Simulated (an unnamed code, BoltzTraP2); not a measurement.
# How the level of theory moves the band edges of BAs

Wanted: gap, extrema and masses of BAs under several levels of theory at one cell.

Main program and level: unnamed code; DFT LDA, scalar-relativistic, plane waves, PAW, in the first sound run; inputs show where later runs differ.

**What experiment says.**

For BAs, zinc blende (CVT-grown opaque bulk crystals, 300 K), “Optical properties of cubic boron arsenide” (2019, arxiv:1911.04914) gives, by spectroscopic ellipsometry: band gap (direct gap from square of absorption coefficient, average of two …) about 4.12 eV [Extrapolated from square of absorption coefficient from ellipsometry; average of two …].

### 1. The structure

The structure is cubic, space group F-43m (No. 216). Conventional cell: a = 4.777 Å, b = 4.777 Å, c = 4.777 Å, α = 90.00°, β = 90.00°, γ = 90.00°. Nearest to B lie 4 As at 2.07 Å. Nearest to As lie 4 B at 2.07 Å. Farther neighbours are not listed.

### 2. The cell as tabulated

The cell keeps its given size, so that the results do not carry the functional's error in volume. Symmetry or small forces leave the ions in place.

input.yaml reads:

```yaml
crystal:
  lattice:
    - [0.0, 2.3885, 2.3885]
    - [2.3885, 0.0, 2.3885]
    - [2.3885, 2.3885, 0.0]
  atoms:
    - { symbol: B, position: [0.0, 0.0, 0.0] }
    - { symbol: As, position: [0.75, 0.75, 0.75] }
kpoints:
  mp_grid: { grid: [10, 10, 10] }
hamiltonian:
  xc: lda
scf:
  occupations: { method: gaussian, width: 0.02 }
output:
  forces: true
  stress: true
  eigenvalues: true
  populations: true
```

Run with:

```sh
$ dft run input.yaml --threads 4 --pin off --max-ram 9216MiB --backend cpu --events-out ev --progress --plain --runs-dir out
```

Numbers of over 12 decimals in the logs are rounded to 6 here.

What it wrote:

```text
Engine: dft, x86_64-unknown-linux-gnu
Pseudopotentials: kind: paw
Pseudopotential: B, paw, valence charge 3, recommended cutoff 420 eV (normal), B.paw
Pseudopotential: As, paw, valence charge 15, recommended cutoff 420 eV (normal), As.paw
Functional definition: SPW92
  exchange = slater_x
  correlation = pw_c
Crystal: 2 atoms, lattice volume = 27.252 Å³
Basis set: ecut = 420 eV, 531 PW (Γ)
[...]
k-point 1: bands = [... 5 lower, -4.3873, 9.4512, 10.5398, 10.5398, 14.2244, 14.4895, 14.4895, 16.3644]
  k-point 2: bands = [... 5 lower, -3.9050, 7.0942, 9.9673, 9.9673, 14.0121, 15.2045, 15.2045, 17.9550]
  k-point 46: bands = [... 5 lower, -0.2925, 2.8551, 5.4769, 5.7304, 15.3352, 15.6152, 18.6440, 18.6775]
--- Löwdin populations: 2 sites ---
  site symbol       q [e]
     0      B      3.5644
     1     As     14.3988
  spilling = 0.002042 (of n_electrons = 18.000000)
[key lines of the parts left out:]
SCF converged after 6 iterations
Free energy (F): -4923.519197 eV
Fermi energy:    11.405163 eV
P = ⅓ Tr σ = -3.9275 GPa (-39.275 kbar)
```

It took 0.55 s on 4 threads of Intel Xeon Platinum 8488C (Sapphire Rapids), shared host; peak memory 0.37 GiB.

This step gave:

```
free energy                         : -4923.5192 eV
pressure                            : -3.928 GPa
energy per atom                     : -2461.7596 eV
volume per atom                     : 13.63 Å³
VBM k                               : 0, 0, 0
CBM k                               : 0, 0.4, 0.4
gap on the ground-state mesh        : 1.129 eV
direct gap on the ground-state mesh : 3.253 eV
```

At this level the gap is 1.13 eV on the k-mesh of the self-consistent run, which can miss the band edges.

### 3. Curvature at the band edges

The curvature is taken from levels at small steps around each extremum, in 13 directions and at two step lengths.

input.yaml, the sections that differ from step 2:

```yaml
scf:
  occupations: { method: gaussian, width: 0.01 }
  n_extra_bands: 8
output:
  eigenvalues: true
  eigenstates:
    kpoints:
      - [0.0, 0.400286844, 0.400286844]
      - [0.0, 0.403327977, 0.403327977]
      - [0.003041133, 0.400286844, 0.403327977]
      - [0.003041133, 0.403327977, 0.400286844]
      - [0.002150406, 0.40243725, 0.404587655]
      - [-0.002150406, 0.40243725, 0.400286844]
      - [0.002150406, 0.404587655, 0.40243725]
      - [-0.002150406, 0.400286844, 0.40243725]
      [... 98 more points cut here ...]
checkpoint:
  read: start.run
  write: ck
  compress: false
  write_wavefunctions: false
  write_every: 100000
# crystal, kpoints, hamiltonian: as in step 2
```

What it wrote:

```text
[...]
Crystal: 2 atoms, lattice volume = 27.252 Å³
Basis set: ecut = 420 eV, 531 PW (Γ)
Bands: 17, of which v1, the nominal top of the filled ones, is band 9 counted from 1 (8 counted from 0)
Symmetry: 24 space group operations
[...]
k-points: 47 of 1000 (time reversal used)
[...]
--- Band table (eV; the first three rows and the last of 47) ---
  k-point 0: bands = [... 5 lower, -4.5508, 10.8406, 10.8406, 10.8406, 14.0938, 14.0938, 14.0938, 15.4874, ... 4 higher]
  k-point 1: bands = [... 5 lower, -4.3873, 9.4512, 10.5398, 10.5398, 14.2244, 14.4895, 14.4895, 16.3644, ... 4 higher]
  k-point 2: bands = [... 5 lower, -3.9050, 7.0942, 9.9673, 9.9673, 14.0121, 15.2045, 15.2045, 17.9550, ... 4 higher]
  k-point 46: bands = [... 5 lower, -0.2925, 2.8551, 5.4768, 5.7304, 15.3352, 15.6152, 18.6440, 18.6775, ... 4 higher]
[key lines of the parts left out:]
SCF converged after 2 iterations
Free energy (F): -4923.519197 eV
Fermi energy:    11.405250 eV
```

The job ended after 0.89 s (4 threads; peak memory 0.35 GiB; 2.9 s of CPU time).

This step gave:

```yaml
gap: 1.129 eV
least_direct_gap_at_the_extrema: 3.253 eV
```

Principal masses from central differences at 0.008 and 0.03 1/Å; none where several bands meet, where no mass tensor could be fitted or where the gap at the point is too small for a parabola. Band extrema:

| band | point | k1 | k2 | k3 | valleys in the zone | degeneracy | E - E_VBM (eV) | direct gap there (eV) | m1 (m_e) | m2 (m_e) | m3 (m_e) | DOS mass of one valley (m_e) | conductivity mass (m_e) | non-parabolicity (1/eV) |
| --- | --- | --- | --- | --- | --- | --- | --- | --- | --- | --- | --- | --- | --- | --- |
| conduction | Γ-X 0.80 | 0 | 0.4003 | 0.4003 | 6 | 1 | 1.129 | 4.974 | 0.214 | 0.214 | 1.11 | 0.371 | 0.293 | - |
| valence | Γ | 0 | 0 | 0 | 1 | 3 | 0 | 3.253 | - | - | - | - | - | - |

The refined gap is 1.129 eV, within a few meV of the value on the ground-state mesh. The valence top is threefold here, which spin–orbit coupling would split.

### 4. Ground state, PBE with spin–orbit coupling

This step: DFT PBE, spin-orbit coupling, plane waves, PAW (unnamed code).

input.yaml, the sections that differ from step 3:

```yaml
hamiltonian:
  xc: pbe
  pseudopotentials: { kind: paw_fr }
scf:
  occupations: { method: gaussian, width: 0.01 }
output:
  forces: true
  stress: true
  eigenvalues: true
  populations: true
magnetization:
  noncollinear: true
  spin_orbit: true
# crystal, kpoints: as in step 3
# checkpoint: removed
```

What it wrote:

```text
[...]
non-collinear run that drives no moment, with spin-orbit: no starting moment large enough to seed its density (crystal.atoms[].spin), no starting occupations that ask for one, no magnetisation constraint and no magnetic field, so the semilocal B_xc is pinned to zero
Crystal: 2 atoms, lattice volume = 27.252 Å³
[...]
k-point 2: bands = [... 14 lower, 10.1790, 10.1790, 10.3168, 10.3189, 14.3320, 14.3320, 15.4551, 15.4551, ... 4 higher]
  k-point 46: bands = [... 14 lower, 5.6960, 5.8287, 6.0275, 6.0451, 15.6420, 15.6778, 15.9926, 15.9940, ... 4 higher]
--- Löwdin populations: 2 sites ---
  site symbol       q [e]
     0      B      3.5942
     1     As     14.3679
  spilling = 0.002105 (of n_electrons = 18.000000)
[key lines of the parts left out:]
SCF converged after 7 iterations
Magnetization: |M| = 0.0000 μB,  M = (+0.0000, +0.0000, +0.0000) μB
Free energy (F): -5012.226472 eV
Fermi energy:    11.749956 eV
P = ⅓ Tr σ = 2.7590 GPa (27.590 kbar)
```

The job ended after 1.6 s (4 threads; peak memory 0.49 GiB).

This step gave:

- free energy: -5012.2265 eV
- pressure: 2.759 GPa
- energy per atom: -2506.1132 eV
- gap on the ground-state mesh: 1.120 eV
- direct gap on the ground-state mesh: 3.076 eV

Between step 2 and this run (PBE spin-orbit and smearing width 0.01 eV) the value for the gap on the ground-state mesh moves from 1.13 eV to 1.12 eV.

### 5. Effective masses, PBE with spin–orbit coupling

input.yaml, the sections that differ from step 4:

```yaml
scf:
  occupations: { method: gaussian, width: 0.01 }
  n_extra_bands: 16
output:
  eigenvalues: true
  eigenstates:
    kpoints:
      - [0.0, 0.398832495, 0.398832495]
      - [0.0, 0.401873628, 0.401873628]
      - [0.003041133, 0.398832495, 0.401873628]
      - [0.003041133, 0.401873628, 0.398832495]
      - [0.002150406, 0.4009829, 0.403133306]
      - [-0.002150406, 0.4009829, 0.398832495]
      - [0.002150406, 0.403133306, 0.4009829]
      - [-0.002150406, 0.398832495, 0.4009829]
      [... 98 more points cut here ...]
checkpoint:
  read: start.run
  write: ck
  compress: false
  write_wavefunctions: false
  write_every: 100000
# crystal, kpoints, hamiltonian, magnetization: as in step 4
```

What it wrote:

```text
[...]
k-point 0: bands = [... 14 lower, 11.1901, 11.1901, 11.1901, 11.1901, 14.2656, 14.2656, 14.4793, 14.4793, ... 12 higher]
  k-point 1: bands = [... 14 lower, 10.7592, 10.7592, 10.8893, 10.8908, 14.5249, 14.5249, 14.7581, 14.7581, ... 12 higher]
  k-point 2: bands = [... 14 lower, 10.1790, 10.1790, 10.3168, 10.3188, 14.3320, 14.3320, 15.4551, 15.4551, ... 12 higher]
  k-point 46: bands = [... 14 lower, 5.6960, 5.8287, 6.0275, 6.0451, 15.6420, 15.6778, 15.9926, 15.9940, ... 12 higher]
[key lines of the parts left out:]
SCF converged after 2 iterations
Magnetization: |M| = 0.0000 μB,  M = (+0.0000, +0.0000, +0.0000) μB
Free energy (F): -5012.226471 eV
Fermi energy:    11.749955 eV
```

Elapsed: 3.7 s, on 4 threads; peak memory 0.48 GiB.

Numbers from this step:

```
gap                             : 1.120 eV
valence splittings              : 0.2083 eV below the top, at the valence-band maximum
split-off energy at Γ           : 0.2083 eV
least direct gap at the extrema : 3.075 eV
```

Principal masses from central differences at 0.008 and 0.03 1/Å; none where several bands meet, where no mass tensor could be fitted or where the gap at the point is too small for a parabola. Band extrema:

| band | point | k1 | k2 | k3 | valleys in the zone | degeneracy | E - E_VBM (eV) | direct gap there (eV) | m1 (m_e) | m2 (m_e) | m3 (m_e) | DOS mass of one valley (m_e) | conductivity mass (m_e) | non-parabolicity (1/eV) |
| --- | --- | --- | --- | --- | --- | --- | --- | --- | --- | --- | --- | --- | --- | --- |
| conduction | Γ-X 0.80 | 0 | 0.3988 | 0.3988 | 6 | 2 | 1.12 | 4.964 | 0.215 | 0.215 | 1.1 | 0.371 | 0.294 | - |
| valence | Γ | 0 | 0 | 0 | 1 | 4 | 0 | 3.075 | - | - | - | - | - | - |

The gap goes from 1.13 eV at the first level to 1.12 eV.

### 6. Self-consistent run, BLYP

This step: DFT BLYP, scalar-relativistic, plane waves, PAW (unnamed code).

input.yaml, the sections that differ from step 5:

```yaml
hamiltonian:
  xc: blyp
scf:
  occupations: { method: gaussian, width: 0.01 }
output:
  forces: true
  stress: true
  eigenvalues: true
  populations: true
# crystal, kpoints: as in step 5
# magnetization: removed
# checkpoint: removed
```

What it wrote:

```text
[...]
Crystal: 2 atoms, lattice volume = 27.252 Å³
Basis set: ecut = 420 eV, 531 PW (Γ), exchange–correlation on 48×48×48 points (8 copies of the dense FFT grid, shifted against one another)
Bands: 13, of which v1, the nominal top of the filled ones, is band 9 counted from 1 (8 counted from 0)
Symmetry: 24 space group operations
[...]
k-points: 47 of 1000 (time reversal used)
[...]
k-point 1: bands = [... 5 lower, -3.6600, 10.1286, 11.2016, 11.2016, 14.9882, 15.2495, 15.2495, 17.0101]
  k-point 2: bands = [... 5 lower, -3.1818, 7.8004, 10.6387, 10.6387, 14.7702, 15.9627, 15.9627, 18.6756]
  k-point 46: bands = [... 5 lower, 0.3900, 3.4845, 6.2800, 6.5348, 16.2091, 16.4901, 19.3897, 19.5692]
--- Löwdin populations: 2 sites ---
  site symbol       q [e]
     0      B      3.5844
     1     As     14.3729
  spilling = 0.002371 (of n_electrons = 18.000000)
[key lines of the parts left out:]
SCF converged after 6 iterations
Free energy (F): -5022.987761 eV
Fermi energy:    12.198276 eV
P = ⅓ Tr σ = 7.7912 GPa (77.912 kbar)
```

It took 0.56 s on 4 threads; peak memory 0.37 GiB.

Numbers from this step:

```
free energy                         : -5022.9878 eV
pressure                            : 7.791 GPa
energy per atom                     : -2511.4939 eV
gap on the ground-state mesh        : 1.410 eV
direct gap on the ground-state mesh : 3.369 eV
```

Against step 2 (now BLYP and smearing width 0.01 eV), the gap on the ground-state mesh goes from 1.13 to 1.41 eV and the direct gap on the ground-state mesh goes from 3.25 eV to 3.37 eV.

### 7. Effective masses, BLYP

input.yaml, the sections that differ from step 6:

```yaml
scf:
  occupations: { method: gaussian, width: 0.01 }
  n_extra_bands: 8
output:
  eigenvalues: true
  eigenstates:
    kpoints:
      - [0.0, 0.393990605, 0.393990605]
      - [0.0, 0.397031737, 0.397031737]
      - [0.003041133, 0.393990605, 0.397031737]
      - [0.003041133, 0.397031737, 0.393990605]
      - [0.002150406, 0.39614101, 0.398291416]
      - [-0.002150406, 0.39614101, 0.393990605]
      - [0.002150406, 0.398291416, 0.39614101]
      - [-0.002150406, 0.393990605, 0.39614101]
      [... 98 more points cut here ...]
checkpoint:
  read: start.run
  write: ck
  compress: false
  write_wavefunctions: false
  write_every: 100000
# crystal, kpoints, hamiltonian: as in step 6
```

What it wrote:

```text
[...]
Crystal: 2 atoms, lattice volume = 27.252 Å³
Basis set: ecut = 420 eV, 531 PW (Γ), exchange–correlation on 48×48×48 points (8 copies of the dense FFT grid, shifted against one another)
Bands: 17, of which v1, the nominal top of the filled ones, is band 9 counted from 1 (8 counted from 0)
Symmetry: 24 space group operations
[...]
k-points: 47 of 1000 (time reversal used)
[...]
--- Band table (eV; the first three rows and the last of 47) ---
  k-point 0: bands = [... 5 lower, -3.8223, 11.4933, 11.4933, 11.4933, 14.8628, 14.8628, 14.8628, 16.1155, ... 4 higher]
  k-point 1: bands = [... 5 lower, -3.6600, 10.1286, 11.2016, 11.2016, 14.9882, 15.2495, 15.2495, 17.0101, ... 4 higher]
  k-point 2: bands = [... 5 lower, -3.1818, 7.8004, 10.6387, 10.6387, 14.7702, 15.9627, 15.9627, 18.6756, ... 4 higher]
  k-point 46: bands = [... 5 lower, 0.3900, 3.4845, 6.2800, 6.5348, 16.2091, 16.4901, 19.3897, 19.5692, ... 4 higher]
[key lines of the parts left out:]
SCF converged after 2 iterations
Free energy (F): -5022.987761 eV
Fermi energy:    12.198275 eV
```

Wall time 0.93 s (4 threads); peak memory 0.36 GiB; 3 s of CPU time.

Numbers from this step:

| Property | Result |
| --- | --- |
| gap | 1.409 eV |
| least direct gap at the extrema | 3.369 eV |

Principal masses from central differences at 0.008 and 0.03 1/Å; none where several bands meet, where no mass tensor could be fitted or where the gap at the point is too small for a parabola. Band extrema:

| band | point | k1 | k2 | k3 | valleys in the zone | degeneracy | E - E_VBM (eV) | direct gap there (eV) | m1 (m_e) | m2 (m_e) | m3 (m_e) | DOS mass of one valley (m_e) | conductivity mass (m_e) | non-parabolicity (1/eV) |
| --- | --- | --- | --- | --- | --- | --- | --- | --- | --- | --- | --- | --- | --- | --- |
| conduction | Γ-X 0.79 | 0 | 0.394 | 0.394 | 6 | 1 | 1.409 | 5.154 | 0.223 | 0.223 | 1.13 | 0.383 | 0.305 | - |
| valence | Γ | 0 | 0 | 0 | 1 | 3 | 0 | 3.369 | - | - | - | - | - | - |

The gap goes from 1.13 eV at the first level to 1.41 eV.

### 8. Ground state, r2SCAN

The same cell under r2SCAN, with the cutoff that its files recommend.

This step: DFT r2SCAN, scalar-relativistic, plane waves, PAW (unnamed code).

input.yaml, the sections that differ from step 7:

```yaml
hamiltonian:
  xc: r2scan
scf:
  occupations: { method: gaussian, width: 0.01 }
output:
  forces: true
  stress: true
  eigenvalues: true
  populations: true
# crystal, kpoints: as in step 7
# checkpoint: removed
```

What it wrote:

```text
[...]
Crystal: 2 atoms, lattice volume = 27.252 Å³
Basis set: ecut = 500 eV, 701 PW (Γ), exchange–correlation on 100×100×100 points (64 copies of the dense FFT grid, shifted against one another)
Bands: 13, of which v1, the nominal top of the filled ones, is band 9 counted from 1 (8 counted from 0)
Symmetry: 24 space group operations
[...]
k-point 1: bands = [... 5 lower, -4.9537, 9.5653, 10.7156, 10.7156, 14.7138, 14.9054, 14.9054, 17.0404]
  k-point 2: bands = [... 5 lower, -4.4440, 7.0798, 10.1034, 10.1034, 14.5324, 15.6740, 15.6740, 18.7877]
  k-point 46: bands = [... 5 lower, -0.5138, 2.3767, 5.4302, 5.6923, 15.9261, 16.3025, 19.3294, 19.5050]
--- Löwdin populations: 2 sites ---
  site symbol       q [e]
     0      B      3.5768
     1     As     14.3821
  spilling = 0.002285 (of n_electrons = 18.000000)
[key lines of the parts left out:]
SCF converged after 6 iterations
Free energy (F): -5021.341475 eV
Fermi energy:    11.723161 eV
P = ⅓ Tr σ = 0.6110 GPa (6.110 kbar)
```

It took 1 s on 4 threads; peak memory 0.45 GiB; 3.2 s of CPU time.

Numbers from this step:

```yaml
free_energy: -5021.3415 eV
pressure: 0.6110 GPa
energy_per_atom: -2510.6707 eV
gap_on_the_ground_state_mesh: 1.370 eV
direct_gap_on_the_ground_state_mesh: 3.442 eV
```

Against step 6 (now r2SCAN and cutoff 500 eV), the gap on the ground-state mesh goes from 1.41 to 1.37 eV, the pressure goes from 7.79 GPa to 0.611 GPa and the direct gap on the ground-state mesh goes from 3.37 eV to 3.44 eV.

### 9. Curvature at the band edges, r2SCAN

input.yaml, the sections that differ from step 8:

```yaml
scf:
  occupations: { method: gaussian, width: 0.01 }
  n_extra_bands: 8
output:
  eigenvalues: true
  eigenstates:
    kpoints:
      - [0.0, 0.396969803, 0.396969803]
      - [0.0, 0.400010935, 0.400010935]
      - [0.003041133, 0.396969803, 0.400010935]
      - [0.003041133, 0.400010935, 0.396969803]
      - [0.002150406, 0.399120208, 0.401270614]
      - [-0.002150406, 0.399120208, 0.396969803]
      - [0.002150406, 0.401270614, 0.399120208]
      - [-0.002150406, 0.396969803, 0.399120208]
      [... 98 more points cut here ...]
checkpoint:
  read: start.run
  write: ck
  compress: false
  write_wavefunctions: false
  write_every: 100000
# crystal, kpoints, hamiltonian: as in step 8
```

What it wrote:

```text
[...]
Crystal: 2 atoms, lattice volume = 27.252 Å³
Basis set: ecut = 500 eV, 701 PW (Γ), exchange–correlation on 100×100×100 points (64 copies of the dense FFT grid, shifted against one another)
Bands: 17, of which v1, the nominal top of the filled ones, is band 9 counted from 1 (8 counted from 0)
Symmetry: 24 space group operations
[...]
k-points: 47 of 1000 (time reversal used)
[...]
--- Band table (eV; the first three rows and the last of 47) ---
  k-point 0: bands = [... 5 lower, -5.1265, 11.0380, 11.0380, 11.0380, 14.4797, 14.4797, 14.4797, 16.1569, ... 4 higher]
  k-point 1: bands = [... 5 lower, -4.9537, 9.5653, 10.7156, 10.7156, 14.7138, 14.9054, 14.9054, 17.0405, ... 4 higher]
  k-point 2: bands = [... 5 lower, -4.4440, 7.0798, 10.1034, 10.1034, 14.5324, 15.6740, 15.6740, 18.7877, ... 4 higher]
  k-point 46: bands = [... 5 lower, -0.5139, 2.3768, 5.4302, 5.6923, 15.9261, 16.3025, 19.3294, 19.5050, ... 4 higher]
[key lines of the parts left out:]
SCF converged after 2 iterations
Free energy (F): -5021.341475 eV
Fermi energy:    11.723169 eV
```

Wall time 1.8 s (4 threads); peak memory 0.42 GiB; 6.1 s of CPU time.

Numbers from this step:

* gap: 1.370 eV
* least direct gap at the extrema: 3.442 eV

Principal masses from central differences at 0.008 and 0.03 1/Å; none where several bands meet, where no mass tensor could be fitted or where the gap at the point is too small for a parabola. Band extrema:

| band | point | k1 | k2 | k3 | valleys in the zone | degeneracy | E - E_VBM (eV) | direct gap there (eV) | m1 (m_e) | m2 (m_e) | m3 (m_e) | DOS mass of one valley (m_e) | conductivity mass (m_e) | non-parabolicity (1/eV) |
| --- | --- | --- | --- | --- | --- | --- | --- | --- | --- | --- | --- | --- | --- | --- |
| conduction | Γ-X 0.79 | 0 | 0.397 | 0.397 | 6 | 1 | 1.37 | 5.431 | 0.208 | 0.208 | 1.07 | 0.359 | 0.284 | - |
| valence | Γ | 0 | 0 | 0 | 1 | 3 | 0 | 3.442 | - | - | - | - | - | - |

The gap goes from 1.13 eV at the first level to 1.37 eV.

[end of part 1 of 2]

[Launcher and loader lines and one remark on files are left out of these logs.]

[Logs are printed without paths, hosts, clocks, repeated set-up lines and the standing remarks that a program may print on its own settings, such as how far it seeks lower states.]

[Hosts, paths, dates, database ids (printed as entryN), source tags and the programs' standing remarks are cut or masked in the printed files.]
